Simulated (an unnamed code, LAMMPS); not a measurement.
## Glassy 87SiO2-4ZnO-4SrO-4Na2O (mol %) (67 atoms): a reference run and its variants

Density of this cell: 2.50 g/cm³. The cell holds 67 atoms: 20 Si, 1 Zn, 1 Sr, 2 Na and 43 O. Its edges and angles: a = 9.870 Å, b = 9.870 Å, c = 9.870 Å, α = 90.0°, β = 90.0°, γ = 90.0°. 67 atoms (20 Si, 1 Zn, 1 Sr, 2 Na, 43 O) placed at random at 2.44 g/cm³, melted at 4000 K for 10 ps at fixed volume with the Morse and Coulomb pair potential with partial charges (Pedone, Malavasi, Menziani, Cormack and Segre, J. Phys. Chem. B 110, 11780 (2006)). Quenched from 4000 K to 300 K at 50 K/ps and fixed volume, held 10 ps at zero pressure.

Geometry: as in the input.

Reference run: Kohn-Sham DFT, PBE, PAW (set soft_2), plane waves (unnamed code), cutoff 420 eV, Γ point, fermi-dirac smearing of 0.025 eV.

| Item | Value |
| --- | --- |
| r.m.s. force component | 1.293 eV/Å |
| pressure | 6.296 GPa |
| gap (highest filled to lowest empty level) | 3.075 eV |
| SCF cycles | 9 |
| time | 15 s on 4 threads of Arm Neoverse V1, shared host |

Variants, in no order:
A. functional r2SCAN (500 eV)
B. support functions medium
C. hamiltonian.dispersion = "d4"

**Question.** Rank the variants by how far their forces lie from the reference's, least first.

B, C, A.

```csv
variant,"Δ force, r.m.s. (meV/Å)",share of r.m.s. force (%)
B. support functions medium,0.598,0.0462
C. hamiltonian.dispersion = "d4",21.4,1.65
A. functional r2SCAN (500 eV),131,10.1
```

[Logs are printed without paths, hosts, clocks, repeated set-up lines and the standing remarks that a program may print on its own settings, such as how far it seeks lower states.]

[Hosts, paths, dates, database ids (printed as entryN), source tags and the programs' standing remarks are cut or masked in the printed files.]
